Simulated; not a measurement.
## Cu_i (6-fold void) in CuRhO2 (R-3m), charge −1

Aim: the structure, spin and electronic states of Cu_i (6-fold void) in CuRhO2 (R-3m) with charge −1. The model is a cell of 24 host atoms with 1 Cu put in.

Program: an electronic-structure code. Level of theory: plane-wave PAW DFT, PBEsol; relaxation and single points of a defect supercell at fixed charge in a uniform background. Results are calculated unless marked as measured.

## Step 1: The starting structure

The cell holds 25 atoms: 7 Cu, 6 Rh and 12 O. Its edges and angles: a = 6.143 Å, b = 9.215 Å, c = 5.911 Å, α = 74.9°, β = 74.9°, γ = 60.0°. It derives from CuRhO2 (space group R-3m). Nearest the centre at fractional (0.860, 0.573, 0.839): Cu25 at 0.00 Å, Cu5 at 1.99 Å, Cu21 at 1.99 Å, Cu9 at 1.99 Å, O7 at 2.00 Å, O23 at 2.00 Å, O11 at 2.00 Å, Rh18 at 2.61 Å. The cell carries charge −1.

Known beforehand: the electronic dielectric constant, (12.56, 12.56, 11.17), and the static one, (14.32, 14.32, 11.77), computed on the host (DFPT, PBEsol).

The cell's shortest repeat is 5.9 Å.

## Step 2: Geometry, PBEsol

Each atom starts 0.05 Å or so off its site in a random direction. Forces are taken at one point at (¼, ¼, ¼). The cell holds 1 electron more than the neutral one, with a uniform background that keeps it neutral on the whole.

File qm1.relax/input.yaml:

```yaml
crystal:
  lattice:
    - [-3.07171626, 5.32036864, 0.0]
    - [-9.21514879, 0.0, 0.0]
    - [-1.53585813, 0.88672811, 5.63838604]
  atoms:
    - { symbol: Cu, position: [0.0, 0.0, 0.0] }
    - { symbol: Rh, position: [0.25, 0.16666667, 0.5] }
    - { symbol: O, position: [0.0538223, 0.03588153, 0.67706623] }
    - { symbol: O, position: [0.4461777, 0.2974518, 0.32293377] }
    - { symbol: Cu, position: [0.0, 0.33333333, 0.0] }
    - { symbol: Rh, position: [0.25, 0.5, 0.5] }
    - { symbol: O, position: [0.0538223, 0.36921486, 0.67706623] }
    - { symbol: O, position: [0.4461777, 0.63078514, 0.32293377] }
    - { symbol: Cu, position: [0.0, 0.66666667, 0.0] }
    - { symbol: Rh, position: [0.25, 0.83333333, 0.5] }
    - { symbol: O, position: [0.0538223, 0.7025482, 0.67706623] }
    - { symbol: O, position: [0.4461777, 0.96411847, 0.32293377] }
    - { symbol: Cu, position: [0.5, 0.0, 0.0] }
    - { symbol: Rh, position: [0.75, 0.16666667, 0.5] }
    - { symbol: O, position: [0.5538223, 0.03588153, 0.67706623] }
    - { symbol: O, position: [0.9461777, 0.2974518, 0.32293377] }
    - { symbol: Cu, position: [0.5, 0.33333333, 0.0] }
    - { symbol: Rh, position: [0.75, 0.5, 0.5] }
    - { symbol: O, position: [0.5538223, 0.36921486, 0.67706623] }
    - { symbol: O, position: [0.9461777, 0.63078514, 0.32293377] }
    - { symbol: Cu, position: [0.5, 0.66666667, 0.0] }
    - { symbol: Rh, position: [0.75, 0.83333333, 0.5] }
    - { symbol: O, position: [0.5538223, 0.7025482, 0.67706623] }
    - { symbol: O, position: [0.9461777, 0.96411847, 0.32293377] }
    - { symbol: Cu, position: [0.860123, 0.573415, 0.839261] }
  host:
    repeats: [2, 3, 1]
    atoms:
      - { symbol: Cu, position: [0.0, 0.0, 0.0] }
      - { symbol: Rh, position: [0.5, 0.5, 0.5] }
      - { symbol: O, position: [0.10764459, 0.10764459, 0.67706623] }
      - { symbol: O, position: [0.89235541, 0.89235541, 0.32293377] }
total_charge: -1
basis:
  ecutwfc: 420
  xc_grid: 2
hamiltonian:
  xc: pbesol
  pseudopotentials: { kind: paw, paw: { folder: soft_1 }, xc_functional: pbe }
kpoints:
  mp_grid: { grid: [1, 1, 1], shift: [0.25, 0.25, 0.25] }
scf:
  occupations: { method: fixed }
  max_iter: 100
output:
  forces: true
  charged_corrections:
    epsilon: [12.56, 12.56, 11.17]
    static_epsilon: [14.32, 14.32, 11.77]
    defect_position: [0.860123, 0.573415, 0.839261]
relax:
  f_tol: 0.01
  max_steps: 80
  random_displacement: { amplitude: 0.05, seed: 5416 }
checkpoint:
  write: "../qm1.relax.run"
  compress: false
  write_wavefunctions: true
  write_every: 100000
```

Command:

```console
> dft run input.yaml --threads 8 --pin off --max-ram 15073MiB --backend cpu --events-out ev --progress --plain --runs-dir out
```

Numbers of over 12 decimals in the logs are rounded to 6 here.

The program printed:

```text
[... repeated set-up lines and file paths are left out, and long positions are rounded to six places ...]
Engine: dft, x86_64-unknown-linux-gnu
Pseudopotentials: kind: paw
Pseudopotential: Cu, paw, valence charge 19, recommended cutoff 420 eV (normal), soft_1/Cu.paw
Pseudopotential: Rh, paw, valence charge 17, recommended cutoff 420 eV (normal), soft_1/Rh.paw
Pseudopotential: O, paw, valence charge 6, recommended cutoff 420 eV (normal), soft_1/O.paw
Functional definition: PBEsol
  exchange = pbesol_x
  correlation = pbesol_c
Crystal: 25 atoms, lattice volume = 276.439 Å³
Basis set: ecut = 420 eV, 5395 PW (Γ), exchange–correlation on 90×128×80 points (8 copies of the dense FFT grid, shifted against one another)
Bands: 185, of which v1, the nominal top of the filled ones, is band 154 counted from 1 (153 counted from 0)
Symmetry: 1 space group operations
k-points: 1
Non-local potential: Cu, projectors of the file, l = 0: 3, l = 1: 2, l = 2: 3, l = 3: 1
Non-local potential: Rh, projectors of the file, l = 0: 3, l = 1: 2, l = 2: 2, l = 3: 1
Non-local potential: O, projectors of the file, l = 0: 2, l = 1: 2, l = 2: 1
PAW form: soft (Blöchl's): semilocal exchange-correlation on the pseudo side does not see the compensation charge
PAW frozen core: Cu, regenerated for the run's functional, and the local potential with it (the file was generated under x = pbe(κ = 0.804, μ = 0.219515), c = pbe(β = 0.066725))
PAW frozen core: Rh, regenerated for the run's functional, and the local potential with it (the file was generated under x = pbe(κ = 0.804, μ = 0.219515), c = pbe(β = 0.066725))
PAW frozen core: O, regenerated for the run's functional, and the local potential with it (the file was generated under x = pbe(κ = 0.804, μ = 0.219515), c = pbe(β = 0.066725))
PAW one-centre angular grid: Cu, 590 points (default); XC on 64 Gauss nodes
PAW one-centre angular grid: Rh, 590 points (default); XC on 64 Gauss nodes
PAW one-centre angular grid: O, 110 points (default); XC on 64 Gauss nodes
Initial density: superposition of atomic densities (chi_scale 0.1, normalization cell, long waves kept (reshape's long-wave potential 0.65 eV rms))
Initial wavefunctions: pseudopotential atomic-orbital guess
Functional: x = pbesol(κ = 0.804, μ = 0.123457), c = pbesol(β = 0.046)
SCF iter   1: F=—  HF=-90868.867358 eV  |F-HF|=—  |Δ(HF+E_count)|=         —  Δρ=1.69e-1  dr2=1.98e2  ethr=3.10e-3  ⟨swp⟩=4.0  Hψ=509  notcnv=0  defer=26
preconditioner: auto → Resta (q_TF=auto, 2.778 Å⁻¹)  ε∞=9.6  [insulator: Δε(μ)=0.062 eV  Ē_g=10.860 eV  n_scr=100 (ndim 8)  ℏωp=31.9 eV  f_vac=0.007  ε∞_Penn≈9.6]
SCF iter   2: F=—  HF=-90857.459188 eV  |F-HF|=—  |Δ(HF+E_count)|=    1.14e1  Δρ=1.73e-1  dr2=6.40e1  ethr=3.10e-3  ⟨swp⟩=3.0  Hψ=368  notcnv=0  defer=28
SCF iter   3: F=—  HF=-90850.819936 eV  |F-HF|=—  |Δ(HF+E_count)|=    6.64e0  Δρ=6.24e-2  dr2=1.23e1  ethr=3.10e-3  ⟨swp⟩=2.0  Hψ=364  notcnv=0  defer=27
SCF iter   4: F=—  HF=-90849.258880 eV  |F-HF|=—  |Δ(HF+E_count)|=    1.56e0  Δρ=4.47e-2  dr2=3.41e0  ethr=3.10e-3  ⟨swp⟩=2.0  Hψ=345  notcnv=0  defer=25
SCF iter   5: F=—  HF=-90848.826444 eV  |F-HF|=—  |Δ(HF+E_count)|=   4.32e-1  Δρ=1.95e-2  dr2=7.94e-1  ethr=1.11e-3  ⟨swp⟩=2.0  Hψ=349  notcnv=0  defer=29
SCF iter   6: F=—  HF=-90848.807252 eV  |F-HF|=—  |Δ(HF+E_count)|=   1.92e-2  Δρ=1.77e-2  dr2=6.05e-1  ethr=2.58e-4  ⟨swp⟩=3.0  Hψ=319  notcnv=0  defer=29
SCF iter   7: F=—  HF=-90848.735292 eV  |F-HF|=—  |Δ(HF+E_count)|=   7.20e-2  Δρ=8.18e-3  dr2=1.27e-1  ethr=1.96e-4  ⟨swp⟩=2.0  Hψ=260  notcnv=0  defer=29
SCF iter   8: F=—  HF=-90848.726693 eV  |F-HF|=—  |Δ(HF+E_count)|=   8.60e-3  Δρ=6.78e-3  dr2=8.82e-2  ethr=4.13e-5  ⟨swp⟩=2.0  Hψ=319  notcnv=0  defer=29
SCF iter   9: F=—  HF=-90848.714654 eV  |F-HF|=—  |Δ(HF+E_count)|=   1.20e-2  Δρ=1.84e-3  dr2=1.16e-2  ethr=2.86e-5  ⟨swp⟩=2.0  Hψ=301  notcnv=0  defer=29
SCF iter  10: F=—  HF=-90848.714808 eV  |F-HF|=—  |Δ(HF+E_count)|=   1.54e-4  Δρ=1.37e-3  dr2=6.35e-3  ethr=3.77e-6  ⟨swp⟩=2.0  Hψ=219  notcnv=0  defer=29
SCF iter  11: F=—  HF=-90848.715517 eV  |F-HF|=—  |Δ(HF+E_count)|=   7.09e-4  Δρ=1.50e-3  dr2=5.04e-3  ethr=2.06e-6  ⟨swp⟩=2.0  Hψ=315  notcnv=0  defer=29
SCF iter  12: F=—  HF=-90848.714881 eV  |F-HF|=—  |Δ(HF+E_count)|=   6.36e-4  Δρ=6.05e-4  dr2=8.50e-4  ethr=1.64e-6  ⟨swp⟩=2.0  Hψ=294  notcnv=0  defer=29
SCF iter  13: F=—  HF=-90848.714813 eV  |F-HF|=—  |Δ(HF+E_count)|=   6.80e-5  Δρ=3.81e-4  dr2=3.15e-4  ethr=2.76e-7  ⟨swp⟩=2.0  Hψ=345  notcnv=0  defer=22
SCF iter  14: F=—  HF=-90848.714783 eV  |F-HF|=—  |Δ(HF+E_count)|=   3.04e-5  Δρ=2.18e-4  dr2=9.20e-5  ethr=1.02e-7  ⟨swp⟩=2.0  Hψ=317  notcnv=0  defer=22
SCF iter  15: F=—  HF=-90848.714805 eV  |F-HF|=—  |Δ(HF+E_count)|=   2.16e-5  Δρ=1.76e-4  dr2=5.70e-5  ethr=2.99e-8  ⟨swp⟩=2.0  Hψ=317  notcnv=0  defer=22
SCF iter  16: F=—  HF=-90848.714802 eV  |F-HF|=—  |Δ(HF+E_count)|=   2.93e-6  Δρ=7.46e-5  dr2=1.29e-5  ethr=1.85e-8  ⟨swp⟩=2.0  Hψ=300  notcnv=0  defer=22
SCF iter  17: F=—  HF=-90848.714802 eV  |F-HF|=—  |Δ(HF+E_count)|=   4.10e-7  Δρ=4.19e-5  dr2=4.14e-6  ethr=4.19e-9  ⟨swp⟩=2.0  Hψ=299  notcnv=0  defer=22
SCF iter  18: F=-90848.714801 eV  HF=-90848.714802 eV  |F-HF|=1.10e-6  |Δ(HF+E_count)|=   1.69e-7  Δρ=3.16e-5  dr2=2.03e-6  ethr=8.12e-10  ⟨swp⟩=3.0  Hψ=496  notcnv=0
SCF 1 converged in 18 iterations: F = -90848.714801 eV  dr2 = 2.03e-6
  greatest PAW one-centre occupation: 1.000 electrons in one spin orbital (limit 2), on the Cu atom at site 24 (counted from 0), in its partial waves of l = 0
relax step   1: F+E_penalty+E_count = -90848.71480110 eV  Δ(F+E_penalty+E_count) = +0.000e0 eV  max|allowed force component| = 4.838e0 eV/Å  Δτ_max = 0.0000 Å  (18 SCF iters, dr2 threshold 2.50e-6 eV, accepted)
[... the SCF cycles and remarks between the steps are left out from here to the last step ...]
relax step   2: F+E_penalty+E_count = -90851.26273970 eV  Δ(F+E_penalty+E_count) = -2.548e0 eV  max|allowed force component| = 1.831e0 eV/Å  Δτ_max = 0.1963 Å  (11 SCF iters, dr2 threshold 1.00e-4 eV, accepted)
relax step   3: F+E_penalty+E_count = -90852.03926051 eV  Δ(F+E_penalty+E_count) = -7.765e-1 eV  max|allowed force component| = 7.089e-1 eV/Å  Δτ_max = 0.2000 Å  (11 SCF iters, dr2 threshold 1.00e-4 eV, accepted)
relax step   4: F+E_penalty+E_count = -90852.06550405 eV  Δ(F+E_penalty+E_count) = -2.624e-2 eV  max|allowed force component| = 4.879e-1 eV/Å  Δτ_max = 0.1757 Å  (11 SCF iters, dr2 threshold 7.20e-5 eV, accepted)
[...]
relax step  17: F+E_penalty+E_count = -90852.44244840 eV  Δ(F+E_penalty+E_count) = -1.031e-2 eV  max|allowed force component| = 8.204e-2 eV/Å  Δτ_max = 0.1034 Å  (12 SCF iters, dr2 threshold 2.18e-6 eV, accepted)
relax step  18: F+E_penalty+E_count = -90852.44393344 eV  Δ(F+E_penalty+E_count) = -1.485e-3 eV  max|allowed force component| = 1.316e-1 eV/Å  Δτ_max = 0.0492 Å  (11 SCF iters, dr2 threshold 1.40e-6 eV, accepted)
relax step  19: F+E_penalty+E_count = -90852.44600238 eV  Δ(F+E_penalty+E_count) = -2.069e-3 eV  max|allowed force component| = 1.058e-1 eV/Å  Δτ_max = 0.0269 Å  (8 SCF iters, dr2 threshold 3.60e-6 eV, accepted)
relax step  20: F+E_penalty+E_count = -90852.44594919 eV  Δ(F+E_penalty+E_count) = +5.318e-5 eV  max|allowed force component| = 1.354e-1 eV/Å  Δτ_max = 0.0527 Å  (8 SCF iters, dr2 threshold 7.24e-6 eV, rejected (line search))
relax step  21: F+E_penalty+E_count = -90852.44600313 eV  Δ(F+E_penalty+E_count) = -7.524e-7 eV  max|allowed force component| = 1.060e-1 eV/Å  Δτ_max = 0.0000 Å  (13 SCF iters, accepted)
relax step  22: F+E_penalty+E_count = -90852.44596728 eV  Δ(F+E_penalty+E_count) = +3.585e-5 eV  max|allowed force component| = 1.350e-1 eV/Å  Δτ_max = 0.0525 Å  (8 SCF iters, dr2 threshold 7.26e-6 eV, rejected (line search))
relax step  23: F+E_penalty+E_count = -90852.44760318 eV  Δ(F+E_penalty+E_count) = -1.600e-3 eV  max|allowed force component| = 7.549e-2 eV/Å  Δτ_max = 0.0223 Å  (13 SCF iters, accepted)
relax step  24: F+E_penalty+E_count = -90852.44786486 eV  Δ(F+E_penalty+E_count) = -2.617e-4 eV  max|allowed force component| = 3.668e-2 eV/Å  Δτ_max = 0.0150 Å  (8 SCF iters, dr2 threshold 2.89e-6 eV, accepted)
relax step  25: F+E_penalty+E_count = -90852.44812040 eV  Δ(F+E_penalty+E_count) = -2.555e-4 eV  max|allowed force component| = 5.818e-3 eV/Å  Δτ_max = 0.0058 Å  (8 SCF iters, dr2 threshold 3.18e-7 eV, accepted)
iter 1 solved again at ethr=5.30e-11 eV; its pass at ethr=3.10e-3 eV (dr2=1.63e-7 eV) is discarded
SCF iter   1: F=—  HF=-90852.448115 eV  |F-HF|=—  |Δ(HF+E_count)|=         —  Δρ=9.00e-6  dr2=1.63e-7  ethr=5.30e-11  ⟨swp⟩=1.0  Hψ=481  notcnv=0  defer=26
SCF iter   2: F=-90852.448120 eV  HF=-90852.448120 eV  |F-HF|=1.61e-8  |Δ(HF+E_count)|=   5.87e-6  Δρ=5.36e-6  dr2=8.06e-8  ethr=3.25e-11  ⟨swp⟩=2.0  Hψ=579  notcnv=0
SCF 26 converged in 2 iterations: F = -90852.448120 eV  dr2 = 8.06e-8
relax step  26: F+E_penalty+E_count = -90852.44812043 eV  Δ(F+E_penalty+E_count) = -2.918e-8 eV  max|allowed force component| = 5.898e-3 eV/Å  Δτ_max = 0.0000 Å  (2 SCF iters, accepted)
NSCF: frozen V_eff on 1 k-points
the band table was solved once a step of the walk had ended and its energy, with any forces and stress, was formed, with the checks that follow a solve (719 applications of the Hamiltonian). They found nothing against the state; [...]
SCF converged after 2 iterations
Free energy (F): -90852.448120 eV
Harris-Foulkes:  -90852.448120 eV  (|F-HF|=1.61e-8)
Internal energy: -90852.448120 eV  (E = F + TS)
E sigma→0 (E₀):  -90852.448120 eV
Fermi energy:    14.120222 eV
--- Per-component energies (eV) ---
  E_band       = -4015.082181
  E_kinetic    = 7084.652707
  E_local      = -50835.805888  (includes V_loc(G=0)·N_el)
  E_nonlocal   = 8729.166344
  E_hartree    = 20846.342379
  E_xc         = -2525.100950
  E_vxc        = -3217.947254  (∫ρ·V_xc dr)
  E_paw        = -35596.071515  (= ΣΔE_a)
  E_vpaw       = -7467.848267  (= ΣTr[D̂ρ^β])
  E_aug_tail   = 0.015632  (compensation charges beyond the density's cutoff)
  E_ewald      = -38559.170905
  E_core_change = 3.524077  (= ΣΔE_core)
  E_smearing   = -0.000000  (= −TS)
  E_closure    = -0.000000  (closes the sum)
  E_deformation_potential = -19.759929  (in the stress; not in F)
  Σ components = -90852.448120   (vs F -90852.448120, Δ=0.00e0)
--- Forces (eV/Å), atoms counted from 1 ---
  atom   1  Cu     0.00054628     0.00241274    -0.00063948
  atom   2  Rh    -0.00020516     0.00374550     0.00016751
  atom   3  O     -0.00029398    -0.00257309    -0.00227915
  atom   4  O      0.00398662    -0.00102585     0.00244619
  atom   5  Cu    -0.00328171     0.00412318     0.00082360
  atom   6  Rh    -0.00000310     0.00318072    -0.00083544
  atom   7  O      0.00367962    -0.00269561     0.00194262
  atom   8  O     -0.00291529    -0.00012757    -0.00589708
  atom   9  Cu    -0.00068294     0.00120295    -0.00062699
  atom  10  Rh     0.00176139     0.00221231    -0.00024781
  atom  11  O     -0.00130523    -0.00003146     0.00341626
  atom  12  O     -0.00133472    -0.00104143    -0.00099854
  atom  13  Cu     0.00072413     0.00001479     0.00067757
  atom  14  Rh     0.00207926     0.00169201     0.00103777
  atom  15  O     -0.00163436    -0.00160536    -0.00336213
  atom  16  O      0.00201671    -0.00470587     0.00002047
  atom  17  Cu    -0.00010518    -0.00070968     0.00002943
  atom  18  Rh     0.00104026    -0.00071899    -0.00365777
  atom  19  O     -0.00168787     0.00046541     0.00364698
  atom  20  O      0.00308934     0.00026062    -0.00365995
  atom  21  Cu     0.00288420    -0.00047025     0.00018988
  atom  22  Rh     0.00214970     0.00031429    -0.00090103
  atom  23  O     -0.00298482     0.00124513     0.00080891
  atom  24  O     -0.00421909    -0.00255156     0.00502190
  atom  25  Cu    -0.00330502    -0.00263469     0.00289452
  max |Σ_I F_I| component: 2.17e-5 eV/Å
--- Charged-cell corrections in eV (Makov–Payne, q = -1.000 e, ε = [14.320, 14.320, 11.770]) ---
  F (periodic)     = -90852.448120  (uncorrected; the corrections below are reported, never added to it)
  E_corr1          = +0.229787  (monopole, q²α_M/2ε̄L, of the cell on which ε is isotropic)
  F Makov-Payne    = -90852.218334  (F + E_corr1; no measured alignment; for a localised charge, not one spread in a band: unchecked)
  no potential alignment in this run, which stands beside a crystal: run the host's input off dft write-host-input, and read the two finished runs by dft place-levels (neither reads a slab, a wire or a sheet, whose cell leaves a vacuum)
--- Band table (eV) ---
  k-point 0: bands = ["-98.5658", "-98.5445", "-98.5135", "-98.4691", [... 177 left out ...] "22.7174", "22.8235", "23.3060", "23.6546"]
--- Relaxed structure (26 steps of the walk, 22 accepted, 0 SCFs on fresh bases) ---
  F+E_penalty+E_count = -90852.44812043 eV   max|allowed force component| = 5.898e-3 eV/Å
  atoms:
    - { symbol: Cu, position: [-0.006094, 0.007288, -0.004876] }
    - { symbol: Rh, position: [0.262884, 0.166707, 0.502782] }
    - { symbol: O, position: [0.057423, 0.044268, 0.675692] }
    - { symbol: O, position: [0.454677, 0.302381, 0.321582] }
    - { symbol: Cu, position: [0.154925, 0.270290, 0.031914] }
    - { symbol: Rh, position: [0.249707, 0.505060, 0.496549] }
    - { symbol: O, position: [0.117466, 0.344326, 0.710212] }
    - { symbol: O, position: [0.401592, 0.657289, 0.296708] }
    - { symbol: Cu, position: [-0.005983, 0.670032, -0.005239] }
    - { symbol: Rh, position: [0.236767, 0.844446, 0.487418] }
    - { symbol: O, position: [0.046230, 0.709841, 0.670368] }
    - { symbol: O, position: [0.446221, 0.964349, 0.311386] }
    - { symbol: Cu, position: [0.523185, -0.009509, -0.008327] }
    - { symbol: Rh, position: [0.754643, 0.173199, 0.498952] }
    - { symbol: O, position: [0.571456, 0.031862, 0.670637] }
    - { symbol: O, position: [0.958599, 0.299374, 0.336768] }
    - { symbol: Cu, position: [0.508848, 0.342541, -0.003697] }
    - { symbol: Rh, position: [0.744304, 0.508546, 0.491182] }
    - { symbol: O, position: [0.552005, 0.379389, 0.671582] }
    - { symbol: O, position: [0.945359, 0.630348, 0.318509] }
    - { symbol: Cu, position: [0.394145, 0.717939, -0.019314] }
    - { symbol: Rh, position: [0.747723, 0.837346, 0.489043] }
    - { symbol: O, position: [0.533190, 0.718043, 0.659830] }
    - { symbol: O, position: [0.933227, 0.976244, 0.315480] }
    - { symbol: Cu, position: [0.785551, 0.485881, 0.918543] }
```

It took 25 s on 8 threads of AMD EPYC 9B45 (Zen 5), shared host; peak memory 0.78 GiB.

Relaxation path (22 of 26):

```
step  energy less that of the first step (eV)  largest force component (eV/Å)
   1                                   0.0000                          4.8378
   2                                  -2.5479                          1.8306
   3                                  -3.3245                          0.7089
   5                                  -3.4786                          0.2217
   6                                  -3.4741                          0.3695
   7                                  -3.5140                          0.1077
   8                                  -3.5332                          0.1647
   9                                  -3.5709                          0.2058
  11                                  -3.6606                          0.4030
  12                                  -3.6955                          0.0980
  13                                  -3.6677                          0.3220
  14                                  -3.6980                          0.2683
  15                                  -3.7124                          0.0696
  16                                  -3.7173                          0.1799
  18                                  -3.7291                          0.1316
  19                                  -3.7312                          0.1058
  20                                  -3.7311                          0.1354
  21                                  -3.7312                          0.1060
  22                                  -3.7312                          0.1350
  24                                  -3.7331                          0.0367
  25                                  -3.7333                          0.0058
  26                                  -3.7333                          0.0059
```

Relaxation steps 6, 13, 20, 22 were tried and not accepted.

The atoms that moved most (Å, from the sites as typed, ahead of the random displacement, the mean shift of all atoms taken out):

```
atom      dx      dy      dz  length
Cu25   0.916  -0.328   0.448   1.071
 Cu5   0.058   0.851   0.181   0.872
Cu21  -0.116  -0.582  -0.108   0.603
  O7  -0.015   0.367   0.188   0.412
  O8  -0.065  -0.262  -0.147   0.307
 O23  -0.051  -0.127  -0.096   0.167
 O16  -0.075   0.077   0.079   0.133
Cu13   0.031   0.114  -0.046   0.127
```

The relaxed structure:

```xyz
25
Lattice="-3.0717 5.3204 0.0000 -9.2151 0.0000 0.0000 -1.5359 0.8867 5.6384" Properties=species:S:1:pos:R:3 pbc="T T T"
Cu   -0.0410   -0.0367   -0.0275
Rh   -3.1159    1.8445    2.8349
O    -1.6221    0.9047    3.8098
O    -4.6770    2.7042    1.8132
Cu   -3.0157    0.8526    0.1799
Rh   -6.1839    1.7688    2.7997
O    -4.6246    1.2547    4.0044
O    -7.7463    2.3997    1.6730
Cu   -6.1480   -0.0365   -0.0295
Rh   -9.2576    1.6919    2.7483
O    -7.7129    0.8404    3.7798
O   -10.7355    2.6502    1.7557
Cu   -1.5067    2.7762   -0.0470
Rh   -4.6804    4.4574    2.8133
O    -3.0790    3.6350    3.7813
O    -6.2206    5.3987    1.8988
Cu   -4.7139    2.7040   -0.0208
Rh   -7.7270    4.3955    2.7695
O    -6.2232    3.5324    3.7866
O    -9.2018    5.3121    1.7959
Cu   -7.7969    2.0799   -0.1089
Rh  -10.7642    4.4118    2.7574
O    -9.2681    3.4219    3.7204
O   -12.3474    5.2449    1.7788
Cu   -8.3012    4.9939    5.1791
```

The largest force component ends at 0.0059 eV/Å, within the tolerance of 0.01 eV/Å. The energy fell by 3.73 eV, counted from the randomly displaced start.

Neighbours of Cu25 at the end:

```
atom  distance (Å)
  O7         2.061
 Cu5         2.266
Cu21         2.302
 O23         2.352
Cu17         2.524
Rh18         2.548
 O16         2.743
 Cu9         2.756
```

(Continued in part 2 of 3.)

[Logs are printed without paths, hosts, clocks, repeated set-up lines and the standing remarks that a program may print on its own settings, such as how far it seeks lower states.]

[Hosts, paths, dates, database ids (printed as entryN), source tags and the programs' standing remarks are cut or masked in the printed files.]

[A defect's name tells the site on which it was built; relaxed atoms can leave that site.]

[For some hosts the program warned that the k-mesh of the response run may be too coarse for force constants and the static dielectric constant; such warnings are not shown here.]
